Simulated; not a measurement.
# V_Ca in CaO (Fm-3m), charge +1

One charge state (+1) of a vacancy in CaO (Fm-3m), run in a cell of 54 host atoms with 1 Ca taken out.

Program: an electronic-structure code. Level of theory: plane-wave PAW DFT, r2SCAN; relaxation and single points of a defect supercell at fixed charge in a uniform background. Results are calculated unless marked as measured.

## Step 1: The starting structure

The cell holds 53 atoms: 26 Ca and 27 O. Cell: a = 10.325 Å, b = 10.325 Å, c = 10.325 Å, α = 60.0°, β = 60.0°, γ = 60.0°. It derives from CaO (space group Fm-3m). Nearest the centre at fractional (0.667, 0.667, 0.333): O28 at 2.43 Å, O32 at 2.43 Å, O44 at 2.43 Å, O34 at 2.43 Å, O50 at 2.43 Å, O46 at 2.43 Å, Ca45 at 3.44 Å, Ca47 at 3.44 Å. The cell carries charge +1.

The host's dielectric constants go in as inputs: 3.85 for the electrons alone, 16.67 with the ions, computed on the host (DFPT, PBEsol, on the r2SCAN cell), and a cell off the functional's own equilibrium shifts the ionic part.

The relaxed host is scaled by +1.5 % along all axes; the dielectric constants are those of the unstrained host.

The cell's shortest repeat is 10.3 Å.

Spin is on, and the cell's moment is fixed at 1 μB.

## Step 2: Relaxation, r2SCAN

Random displacements of about 0.05 Å break the site symmetry at the start, so that the relaxation can reach a distorted minimum if there is one. Forces are taken at one point at (¼, ¼, ¼). The cell holds 1 electron fewer than the neutral one, with a uniform background that keeps it neutral on the whole. The electron count is odd, so at least one spin is unpaired; this run locks the moment at 1 μB.

qp1_M1.relax/input.yaml reads:

```yaml
crystal:
  lattice:
    - [0.0, 7.30097332, 7.30097332]
    - [7.30097332, 0.0, 7.30097332]
    - [7.30097332, 7.30097332, 0.0]
  atoms:
    - { symbol: Ca, position: [0.0, 0.0, 0.0] }
    - { symbol: O, position: [0.16666667, 0.16666667, 0.16666667] }
    - { symbol: Ca, position: [0.0, 0.0, 0.33333333] }
    - { symbol: O, position: [0.16666667, 0.16666667, 0.5] }
    - { symbol: Ca, position: [0.0, 0.0, 0.66666667] }
    - { symbol: O, position: [0.16666667, 0.16666667, 0.83333333] }
    - { symbol: Ca, position: [0.0, 0.33333333, 0.0] }
    - { symbol: O, position: [0.16666667, 0.5, 0.16666667] }
    - { symbol: Ca, position: [0.0, 0.33333333, 0.33333333] }
    - { symbol: O, position: [0.16666667, 0.5, 0.5] }
    - { symbol: Ca, position: [0.0, 0.33333333, 0.66666667] }
    - { symbol: O, position: [0.16666667, 0.5, 0.83333333] }
    - { symbol: Ca, position: [0.0, 0.66666667, 0.0] }
    - { symbol: O, position: [0.16666667, 0.83333333, 0.16666667] }
    - { symbol: Ca, position: [0.0, 0.66666667, 0.33333333] }
    - { symbol: O, position: [0.16666667, 0.83333333, 0.5] }
    - { symbol: Ca, position: [0.0, 0.66666667, 0.66666667] }
    - { symbol: O, position: [0.16666667, 0.83333333, 0.83333333] }
    - { symbol: Ca, position: [0.33333333, 0.0, 0.0] }
    - { symbol: O, position: [0.5, 0.16666667, 0.16666667] }
    - { symbol: Ca, position: [0.33333333, 0.0, 0.33333333] }
    - { symbol: O, position: [0.5, 0.16666667, 0.5] }
    - { symbol: Ca, position: [0.33333333, 0.0, 0.66666667] }
    - { symbol: O, position: [0.5, 0.16666667, 0.83333333] }
    - { symbol: Ca, position: [0.33333333, 0.33333333, 0.0] }
    - { symbol: O, position: [0.5, 0.5, 0.16666667] }
    - { symbol: Ca, position: [0.33333333, 0.33333333, 0.33333333] }
    - { symbol: O, position: [0.5, 0.5, 0.5] }
    - { symbol: Ca, position: [0.33333333, 0.33333333, 0.66666667] }
    - { symbol: O, position: [0.5, 0.5, 0.83333333] }
    - { symbol: Ca, position: [0.33333333, 0.66666667, 0.0] }
    - { symbol: O, position: [0.5, 0.83333333, 0.16666667] }
    - { symbol: Ca, position: [0.33333333, 0.66666667, 0.33333333] }
    - { symbol: O, position: [0.5, 0.83333333, 0.5] }
    - { symbol: Ca, position: [0.33333333, 0.66666667, 0.66666667] }
    - { symbol: O, position: [0.5, 0.83333333, 0.83333333] }
    - { symbol: Ca, position: [0.66666667, 0.0, 0.0] }
    - { symbol: O, position: [0.83333333, 0.16666667, 0.16666667] }
    - { symbol: Ca, position: [0.66666667, 0.0, 0.33333333] }
    - { symbol: O, position: [0.83333333, 0.16666667, 0.5] }
    - { symbol: Ca, position: [0.66666667, 0.0, 0.66666667] }
    - { symbol: O, position: [0.83333333, 0.16666667, 0.83333333] }
    - { symbol: Ca, position: [0.66666667, 0.33333333, 0.0] }
    - { symbol: O, position: [0.83333333, 0.5, 0.16666667] }
    - { symbol: Ca, position: [0.66666667, 0.33333333, 0.33333333] }
    - { symbol: O, position: [0.83333333, 0.5, 0.5] }
    - { symbol: Ca, position: [0.66666667, 0.33333333, 0.66666667] }
    - { symbol: O, position: [0.83333333, 0.5, 0.83333333] }
    - { symbol: Ca, position: [0.66666667, 0.66666667, 0.0] }
    - { symbol: O, position: [0.83333333, 0.83333333, 0.16666667] }
    - { symbol: O, position: [0.83333333, 0.83333333, 0.5] }
    - { symbol: Ca, position: [0.66666667, 0.66666667, 0.66666667] }
    - { symbol: O, position: [0.83333333, 0.83333333, 0.83333333] }
  host:
    repeats: [3, 3, 3]
    atoms:
      - { symbol: Ca, position: [0.0, 0.0, 0.0] }
      - { symbol: O, position: [0.5, 0.5, 0.5] }
total_charge: 1
basis:
  ecutwfc: 500
  xc_grid: 2
hamiltonian:
  xc: r2scan
  pseudopotentials: { kind: paw, paw: { folder: soft_1 } }
kpoints:
  mp_grid: { grid: [1, 1, 1], shift: [0.25, 0.25, 0.25] }
magnetization:
  spin_polarized: true
  initial_magnetization: 1
  spin_locking: { lock_magnetization: hard }
scf:
  occupations: { method: fixed }
  max_iter: 80
output:
  forces: true
  charged_corrections:
    epsilon: 3.85
    static_epsilon: 16.67
    defect_position: [0.666667, 0.666667, 0.333333]
relax:
  f_tol: 0.02
  max_steps: 80
  random_displacement: { amplitude: 0.05, seed: 1120 }
checkpoint:
  write: "../qp1_M1.relax.run"
  compress: false
  write_wavefunctions: true
  write_every: 100000
```

Launch:

```sh
$ dft run input.yaml --threads 4 --pin off --max-ram 15073MiB --backend cpu --events-out ev --progress --plain --runs-dir out
```

Numbers of over 12 decimals in the logs are rounded to 6 here.

Output:

```text
[... repeated set-up lines and file paths are left out, and long positions are rounded to six places ...]
Warning: This run holds its total moment fixed (magnetization.spin_locking.lock_magnetization: hard) and mixes its density by anderson or broyden (scf.mixing.algorithm, typed or taken by auto). [...]
Engine: dft, aarch64-unknown-linux-gnu
Pseudopotentials: kind: paw
Pseudopotential: Ca, paw, valence charge 10, recommended cutoff 500 eV (meta_gga), soft_1/Ca.paw
Pseudopotential: O, paw, valence charge 6, recommended cutoff 500 eV (meta_gga), soft_1/O.paw
Functional definition: r2SCAN
  parameter k0 = 0.174
  parameter k1 = 0.065
  parameter a1 = 4.9479
  exchange = r2scan_x(k0 = k0, k1 = k1, a1 = a1)
  correlation = r2scan_c
Crystal: 53 atoms, lattice volume = 778.345 Å³
Basis set: ecut = 500 eV, 19795 PW (Γ), exchange–correlation on 160×160×160 points (8 copies of the dense FFT grid, shifted against one another)
Bands: 264, of which v1, the nominal top of the filled ones, is band 211 counted from 1 (210 counted from 0)
Symmetry: 1 space group operations
k-points: 1
Non-local potential: Ca, projectors of the file, l = 0: 3, l = 1: 2, l = 2: 2
Non-local potential: O, projectors of the file, l = 0: 2, l = 1: 2, l = 2: 1
PAW form: soft (Blöchl's): semilocal exchange-correlation on the pseudo side does not see the compensation charge
PAW frozen core: Ca, regenerated for the run's functional (the file was generated under x = pbe(κ = 0.804, μ = 0.219515), c = pbe(β = 0.066725))
PAW frozen core: O, regenerated for the run's functional (the file was generated under x = pbe(κ = 0.804, μ = 0.219515), c = pbe(β = 0.066725))
PAW one-centre angular grid: Ca, 302 points (default); XC on 160 Gauss nodes
PAW one-centre angular grid: O, 302 points (default); XC on 160 Gauss nodes
Initial density: superposition of atomic densities (chi_scale 0.1, normalization cell, long waves kept (reshape's long-wave potential 0.27 eV rms))
Starting moments: Σ|m| = 1 μB on 53 of 53 sites
Initial wavefunctions: pseudopotential atomic-orbital guess
Functional: x = r2scan, c = r2scan; τ floored in thin density (d = 2e-4 eV/Å³)
SCF iter   1: F=—  HF=-62824.604903 eV  |F-HF|=—  |Δ(HF+E_count)|=         —  Δρ=5.04e-2 (↑4.66e-2 ↓5.04e-2)  dr2=8.02e1  dr2_τ=4.32e-1  dr2_m=1.80e-1  M=1.000 μB ∫|m|=1.097 μB  β_m=1.20  ethr=3.10e-3  ⟨swp⟩=6.0  Hψ=1612  notcnv=0  defer=104
preconditioner: auto → Resta (q_TF=auto, 2.463 Å⁻¹)  ε∞=3.0  [insulator: Δε(μ)=0.040 eV  Ē_g=18.044 eV  n_scr=180 (ndim 8)  ℏωp=25.6 eV  f_vac=0.002  ε∞_Penn≈3.0]
spin=Collinear: Resta preconditioning applied to the charge; magnetization (m = ρ↑ − ρ↓) channel mixes plain (no charge-response kernel on spin).
SCF iter   2: F=—  HF=-62814.960450 eV  |F-HF|=—  |Δ(HF+E_count)|=    9.64e0  Δρ=2.70e-2 (↑2.70e-2 ↓2.61e-2)  dr2=2.57e1  dr2_τ=4.69e-1  dr2_m=4.80e-1  M=1.000 μB ∫|m|=2.112 μB  β_m=1.20  ethr=3.10e-3  ⟨swp⟩=6.0  Hψ=1436  notcnv=0  defer=101  κ⁻¹=1.0e0(r=1)
SCF iter   3: F=—  HF=-62813.443343 eV  |F-HF|=—  |Δ(HF+E_count)|=    1.52e0  Δρ=2.27e-2 (↑2.27e-2 ↓1.99e-2)  dr2=1.65e1  dr2_τ=2.60e-1  dr2_m=3.45e-1  M=1.000 μB ∫|m|=1.712 μB  β_m=1.20  ethr=3.10e-3  ⟨swp⟩=2.0  Hψ=783  notcnv=0  defer=101  κ⁻¹=3.3e-1(r=2)
SCF iter   4: F=—  HF=-62813.568850 eV  |F-HF|=—  |Δ(HF+E_count)|=   1.26e-1  Δρ=1.85e-2 (↑1.85e-2 ↓1.79e-2)  dr2=1.15e1  dr2_τ=1.57e-1  dr2_m=4.50e-1  M=1.000 μB ∫|m|=2.522 μB  β_m=1.20  ethr=3.10e-3  ⟨swp⟩=2.0  Hψ=623  notcnv=0  defer=101  κ⁻¹=1.6e-1(r=3)
SCF iter   5: F=—  HF=-62813.350813 eV  |F-HF|=—  |Δ(HF+E_count)|=   2.18e-1  Δρ=1.18e-2 (↑1.18e-2 ↓1.13e-2)  dr2=4.58e0  dr2_τ=4.67e-2  dr2_m=1.31e-1  M=1.000 μB ∫|m|=2.773 μB  β_m=1.20  ethr=2.73e-3  ⟨swp⟩=2.0  Hψ=570  notcnv=0  defer=101  κ⁻¹=1.9e-2(r=4)
SCF iter   6: F=—  HF=-62813.675077 eV  |F-HF|=—  |Δ(HF+E_count)|=   3.24e-1  Δρ=1.40e-2 (↑7.16e-3 ↓1.40e-2)  dr2=3.56e0  dr2_τ=5.58e-2  dr2_m=2.63e-1  M=1.000 μB ∫|m|=2.768 μB  β_m=1.20  ethr=1.09e-3  ⟨swp⟩=2.5  Hψ=652  notcnv=0  defer=103  κ⁻¹=1.8e-2(r=5)
SCF iter   7: F=—  HF=-62813.773943 eV  |F-HF|=—  |Δ(HF+E_count)|=   9.89e-2  Δρ=9.28e-3 (↑5.93e-3 ↓9.28e-3)  dr2=1.87e0  dr2_τ=1.97e-2  dr2_m=9.39e-2  M=1.000 μB ∫|m|=2.968 μB  β_m=1.20  ethr=8.46e-4  ⟨swp⟩=2.0  Hψ=674  notcnv=0  defer=102  κ⁻¹=3.3e-3(r=6)
SCF iter   8: F=—  HF=-62814.259708 eV  |F-HF|=—  |Δ(HF+E_count)|=   4.86e-1  Δρ=2.18e-2 (↑1.13e-2 ↓2.18e-2)  dr2=7.57e0  dr2_τ=1.20e-1  dr2_m=9.90e-1  M=1.000 μB ∫|m|=3.296 μB  β_m=1.20  ethr=4.45e-4  ⟨swp⟩=3.0  Hψ=656  notcnv=0  defer=102  κ⁻¹=1.9e-3(r=7)
SCF iter   9: F=—  HF=-62814.214260 eV  |F-HF|=—  |Δ(HF+E_count)|=   4.54e-2  Δρ=1.65e-2 (↑1.20e-2 ↓1.65e-2)  dr2=5.88e0  dr2_τ=7.71e-2  dr2_m=6.07e-1  M=1.000 μB ∫|m|=3.297 μB  β_m=1.20  ethr=4.45e-4  ⟨swp⟩=2.0  Hψ=629  notcnv=0  defer=101  κ⁻¹=7.5e-4(r=8)
SCF iter  10: F=—  HF=-62814.174607 eV  |F-HF|=—  |Δ(HF+E_count)|=   3.97e-2  Δρ=1.23e-2 (↑1.23e-2 ↓9.65e-3)  dr2=4.05e0  dr2_τ=4.40e-2  dr2_m=2.64e-1  M=1.000 μB ∫|m|=3.295 μB  β_m=1.20  ethr=4.45e-4  ⟨swp⟩=2.5  Hψ=650  notcnv=0  defer=102  κ⁻¹=1.2e-3(r=8)
SCF iter  11: F=—  HF=-62814.116742 eV  |F-HF|=—  |Δ(HF+E_count)|=   5.79e-2  Δρ=9.41e-3 (↑9.41e-3 ↓8.59e-3)  dr2=2.90e0  dr2_τ=2.81e-2  dr2_m=1.52e-1  M=1.000 μB ∫|m|=3.290 μB  β_m=1.20  ethr=4.45e-4  ⟨swp⟩=2.0  Hψ=688  notcnv=0  defer=102  κ⁻¹=1.4e-3(r=8)
SCF iter  12: F=—  HF=-62814.071204 eV  |F-HF|=—  |Δ(HF+E_count)|=   4.55e-2  Δρ=1.21e-2 (↑4.00e-3 ↓1.21e-2)  dr2=1.89e0  dr2_τ=3.06e-2  dr2_m=2.77e-1  M=1.000 μB ∫|m|=3.206 μB  β_m=1.20  ethr=4.45e-4  ⟨swp⟩=2.5  Hψ=692  notcnv=0  defer=103  κ⁻¹=1.1e-3(r=8)
SCF iter  13: F=—  HF=-62814.061528 eV  |F-HF|=—  |Δ(HF+E_count)|=   9.68e-3  Δρ=5.32e-3 (↑3.38e-3 ↓5.32e-3)  dr2=3.33e-1  dr2_τ=7.96e-3  dr2_m=7.32e-2  M=1.000 μB ∫|m|=3.133 μB  β_m=1.20  ethr=4.45e-4  ⟨swp⟩=2.0  Hψ=606  notcnv=0  defer=102  κ⁻¹=1.0e-3(r=8)
SCF iter  14: F=—  HF=-62814.157912 eV  |F-HF|=—  |Δ(HF+E_count)|=   9.64e-2  Δρ=6.32e-3 (↑2.23e-3 ↓6.32e-3)  dr2=4.78e-1  dr2_τ=9.06e-3  dr2_m=7.89e-2  M=1.000 μB ∫|m|=3.058 μB  β_m=1.20  ethr=7.91e-5  ⟨swp⟩=3.0  Hψ=653  notcnv=0  defer=103  κ⁻¹=1.0e-3(r=8)
SCF iter  15: F=—  HF=-62814.183085 eV  |F-HF|=—  |Δ(HF+E_count)|=   2.52e-2  Δρ=7.29e-3 (↑2.96e-3 ↓7.29e-3)  dr2=7.96e-1  dr2_τ=1.12e-2  dr2_m=9.82e-2  M=1.000 μB ∫|m|=3.070 μB  β_m=1.20  ethr=7.91e-5  ⟨swp⟩=2.0  Hψ=770  notcnv=0  defer=103  κ⁻¹=6.4e-4(r=8)
SCF iter  16: F=—  HF=-62814.175531 eV  |F-HF|=—  |Δ(HF+E_count)|=   7.55e-3  Δρ=6.30e-3 (↑2.72e-3 ↓6.30e-3)  dr2=6.16e-1  dr2_τ=8.47e-3  dr2_m=7.26e-2  M=1.000 μB ∫|m|=3.062 μB  β_m=1.20  ethr=7.91e-5  ⟨swp⟩=1.0  Hψ=431  notcnv=0  defer=101  κ⁻¹=3.3e-4(r=8)
[...]
SCF iter   5: F=—  HF=-62815.301318 eV  |F-HF|=—  |Δ(HF+E_count)|=   3.05e-6  Δρ=2.77e-5 (↑2.74e-5 ↓2.77e-5)  dr2=2.27e-5  dr2_τ=3.85e-7  dr2_m=1.59e-7  M=1.000 μB ∫|m|=2.423 μB  β_m=1.20  ethr=2.81e-8  ⟨swp⟩=1.5  Hψ=519  notcnv=0  defer=98  κ⁻¹=1.6e-3(r=4)
SCF iter   6: F=—  HF=-62815.302762 eV  |F-HF|=—  |Δ(HF+E_count)|=   1.44e-3  Δρ=1.44e-5 (↑1.34e-5 ↓1.44e-5)  dr2=4.20e-6  dr2_τ=1.16e-7  dr2_m=3.42e-7  M=1.000 μB ∫|m|=2.423 μB  β_m=1.20  ethr=5.39e-9  ⟨swp⟩=2.0  Hψ=793  notcnv=0  defer=98  κ⁻¹=4.1e-4(r=5)
SCF iter   7: F=—  HF=-62815.302762 eV  |F-HF|=—  |Δ(HF+E_count)|=   3.73e-8  Δρ=1.14e-5 (↑8.12e-6 ↓1.14e-5)  dr2=2.27e-6  dr2_τ=4.99e-8  dr2_m=1.42e-7  M=1.000 μB ∫|m|=2.423 μB  β_m=1.20  ethr=9.97e-10  ⟨swp⟩=2.0  Hψ=626  notcnv=0  defer=98  κ⁻¹=1.4e-4(r=6)
SCF iter   8: F=—  HF=-62815.302762 eV  |F-HF|=—  |Δ(HF+E_count)|=   6.53e-9  Δρ=6.63e-6 (↑4.96e-6 ↓6.63e-6)  dr2=6.95e-7  dr2_τ=1.91e-8  dr2_m=4.15e-8  M=1.000 μB ∫|m|=2.423 μB  β_m=1.20  ethr=5.39e-10  ⟨swp⟩=1.5  Hψ=521  notcnv=0  defer=98  κ⁻¹=4.6e-5(r=7)
SCF iter   9: F=—  HF=-62815.302762 eV  |F-HF|=—  |Δ(HF+E_count)|=   3.68e-8  Δρ=3.75e-6 (↑3.75e-6 ↓2.96e-6)  dr2=2.38e-7  dr2_τ=6.33e-9  dr2_m=1.50e-8  M=1.000 μB ∫|m|=2.423 μB  β_m=1.20  ethr=1.65e-10  ⟨swp⟩=2.0  Hψ=630  notcnv=0  defer=98  κ⁻¹=2.7e-5(r=8)
SCF iter  10: F=—  HF=-62815.302762 eV  |F-HF|=—  |Δ(HF+E_count)|=   2.51e-8  Δρ=2.20e-6 (↑1.45e-6 ↓2.20e-6)  dr2=7.12e-8  dr2_τ=1.96e-9  dr2_m=5.28e-9  M=1.000 μB ∫|m|=2.423 μB  β_m=1.20  ethr=2.38e-11  ⟨swp⟩=3.0  Hψ=1344  notcnv=0  κ⁻¹=8.0e-5(r=8)
SCF iter  11: F=-62815.302762 eV  HF=-62815.302762 eV  |F-HF|=6.26e-10  |Δ(HF+E_count)|=   1.45e-8  Δρ=1.16e-6 (↑9.34e-7 ↓1.16e-6)  dr2=1.96e-8  dr2_τ=5.34e-10  dr2_m=1.44e-9  M=1.000 μB ∫|m|=2.423 μB  ethr=1.69e-11  ⟨swp⟩=2.5  Hψ=1009  notcnv=0
SCF 7 converged in 11 iterations: F = -62815.302762 eV  dr2 = 1.96e-8
relax step   7: F+E_penalty+E_count = -62815.30276230 eV  Δ(F+E_penalty+E_count) = -5.323e-4 eV  max|allowed force component| = 2.744e-3 eV/Å  Δτ_max = 0.0042 Å  (11 SCF iters, accepted)
NSCF: frozen V_eff on 1 k-points
the band table was solved once a step of the walk had ended and its energy, with any forces and stress, was formed, with the checks that follow a solve (2528 applications of the Hamiltonian). They found nothing against the state; [...]
iter 1 solved again at ethr=4.67e-12 eV; its pass at ethr=3.10e-3 eV (dr2=1.97e-8 eV) is discarded
SCF iter   1: F=—  HF=-62815.302762 eV  |F-HF|=—  |Δ(HF+E_count)|=         —  Δρ=1.16e-6 (↑9.35e-7 ↓1.16e-6)  dr2=1.97e-8  dr2_τ=5.35e-10  dr2_m=1.44e-9  M=1.000 μB ∫|m|=2.423 μB  β_m=1.20  ethr=4.67e-12  ⟨swp⟩=1.0  Hψ=1468  notcnv=0
SCF iter   2: F=-62815.302762 eV  HF=-62815.302762 eV  |F-HF|=3.85e-9  |Δ(HF+E_count)|=   2.25e-9  Δρ=7.10e-7 (↑7.04e-7 ↓7.10e-7)  dr2=7.85e-9  dr2_τ=2.81e-10  dr2_m=3.55e-10  M=1.000 μB ∫|m|=2.423 μB  ethr=4.67e-12  ⟨swp⟩=2.0  Hψ=907  notcnv=0
SCF 8 converged in 2 iterations: F = -62815.302762 eV  dr2 = 7.85e-9
NSCF: frozen V_eff on 1 k-points
the band table was solved once a step of the walk had ended and its energy, with any forces and stress, was formed, with the checks that follow a solve (1791 applications of the Hamiltonian). They found nothing against the state; [...]
SCF converged after 2 iterations
Stability not checked: this state was not tested for a lower state beside it, because the mixer in use, unlike msr1, does not test its closes by its own steps (another_mixer; see scf.mixing.algorithm and scf.lower_state_search)
Magnetization: 1.0000 μB (211.0000 up, 210.0000 down)
Absolute magnetization: 2.4317 μB (∫|ρ↑−ρ↓|, with the PAW one-centre terms)
Spin contamination: 0.6615 ħ² per cell (⟨S²⟩ above its minimum at these occupations)
Per-site moments (μB) at R_I (Å): [(-4.55205571108481e-6, 0.927991), (0.062878, 1.004171), (-0.00136694, 1.004438), [... 50 left out ...]
Free energy (F): -62815.302762 eV
Harris-Foulkes:  -62815.302762 eV  (|F-HF|=3.85e-9)
Internal energy: -62815.302762 eV  (E = F + TS)
E sigma→0 (E₀):  -62815.302762 eV
Fermi energy:    6.344928 (↑ 6.337083, ↓ 6.344928) eV
--- Per-component energies (eV) ---
  E_band       = -3347.732944
  E_kinetic    = 11201.233900
  E_local      = -25179.468283  (includes V_loc(G=0)·N_el)
  E_nonlocal   = 3720.604476
  E_hartree    = 8468.295781
  E_xc         = -5249.335488
  E_vxc        = -7479.709556  (∫ρ·V_xc dr)
  E_paw        = -27086.310921  (= ΣΔE_a)
  E_vpaw       = -3010.703489  (= ΣTr[D̂ρ^β])
  E_aug_tail   = 0.006538  (compensation charges beyond the density's cutoff)
  E_vtau       = 463.711407  (kinetic-family band-sum trace: ∫τ·v_τ [+ j·A + Jᵃ·Aᵃ] dr)
  E_ewald      = -28683.729051
  E_core_change = -6.599714  (= ΣΔE_core)
  E_smearing   = -0.000000  (= −TS)
  E_closure    = -0.000000  (closes the sum)
  E_deformation_potential = 17.917883  (in the stress; not in F)
  Σ components = -62815.302762   (vs F -62815.302762, Δ=0.00e0)
--- Forces (eV/Å), atoms counted from 1 ---
  atom   1  Ca    -0.00003007     0.00052983    -0.00162505
  atom   2  O      0.00065201     0.00014383    -0.00054330
  [... 25 atoms left out ...]
  atom  28  O      0.00031801    -0.00038440     0.00051054
  [... 3 atoms left out ...]
  atom  32  O      0.00019295     0.00051222    -0.00062570
  atom  33  Ca     0.00247087    -0.00101186    -0.00088128
  atom  34  O      0.00004123     0.00029465    -0.00048955
  atom  35  Ca     0.00036275    -0.00187654    -0.00001028
  [... 8 atoms left out ...]
  atom  44  O      0.00134635    -0.00007552    -0.00038970
  atom  45  Ca     0.00034155     0.00007356    -0.00189100
  atom  46  O      0.00025432    -0.00051878    -0.00046479
  atom  47  Ca     0.00045615     0.00041625    -0.00086954
  [... 2 atoms left out ...]
  atom  50  O      0.00012136     0.00047242    -0.00090593
  [... 3 atoms left out ...]
  max |Σ_I F_I| component: 2.55e-2 eV/Å
--- Charged-cell corrections in eV (Makov–Payne, q = +1.000 e, ε = 16.670) ---
  F (periodic)     = -62815.302762  (uncorrected; the corrections below are reported, never added to it)
  E_corr1          = +0.135613  (monopole, q²α_M/2εL)
  F Makov-Payne    = -62815.167149  (F + E_corr1; no measured alignment; for a localised charge, not one spread in a band: unchecked)
  no potential alignment in this run, which stands beside a crystal: run the host's input off dft write-host-input, and read the two finished runs by dft place-levels (neither reads a slab, a wire or a sheet, whose cell leaves a vacuum)
--- Band table (eV) ---
  k-point 0 ↑: bands = ["-32.6630", "-32.6379", "-32.6268", "-32.6199", [... 256 left out ...] "14.6792", "14.7579", "14.7657", "14.7960"]
  k-point 0 ↓: bands = ["-32.6648", "-32.6390", "-32.6278", "-32.6225", [... 256 left out ...] "14.6895", "14.7698", "14.7752", "14.7975"]
--- Relaxed structure (7 steps of the walk, 7 accepted, 0 SCFs on fresh bases) ---
  F+E_penalty+E_count = -62815.30276230 eV   max|allowed force component| = 2.744e-3 eV/Å
  atoms:
    - { symbol: Ca, position: [0.001406, 0.000780, -0.001327] }
    - { symbol: O, position: [0.166904, 0.166263, 0.166115] }
    [... 25 atoms left out ...]
    - { symbol: O, position: [0.486833, 0.486184, 0.513318] }
    [... 3 atoms left out ...]
    - { symbol: O, position: [0.487470, 0.846215, 0.153578] }
    - { symbol: Ca, position: [0.336956, 0.665892, 0.333912] }
    - { symbol: O, position: [0.486829, 0.846386, 0.512426] }
    - { symbol: Ca, position: [0.337874, 0.666512, 0.662076] }
    [... 8 atoms left out ...]
    - { symbol: O, position: [0.846850, 0.486822, 0.153575] }
    - { symbol: Ca, position: [0.666561, 0.336305, 0.333895] }
    - { symbol: O, position: [0.847019, 0.486194, 0.512443] }
    - { symbol: Ca, position: [0.667163, 0.337272, 0.662029] }
    [... 2 atoms left out ...]
    - { symbol: O, position: [0.847330, 0.846722, 0.152489] }
    [... 3 atoms left out ...]
```

Elapsed: 5.4 min, on 4 threads of Arm Neoverse V2, shared host; peak memory 3.3 GiB.

(Part 1 of 2 ends here.)

[Logs are printed without paths, hosts, clocks, repeated set-up lines and the standing remarks that a program may print on its own settings, such as how far it seeks lower states.]

[Hosts, paths, dates, database ids (printed as entryN), source tags and the programs' standing remarks are cut or masked in the printed files.]

[A defect's name tells the site on which it was built; relaxed atoms can leave that site.]

[For some hosts the program warned that the k-mesh of the response run may be too coarse for force constants and the static dielectric constant; such warnings are not shown here.]
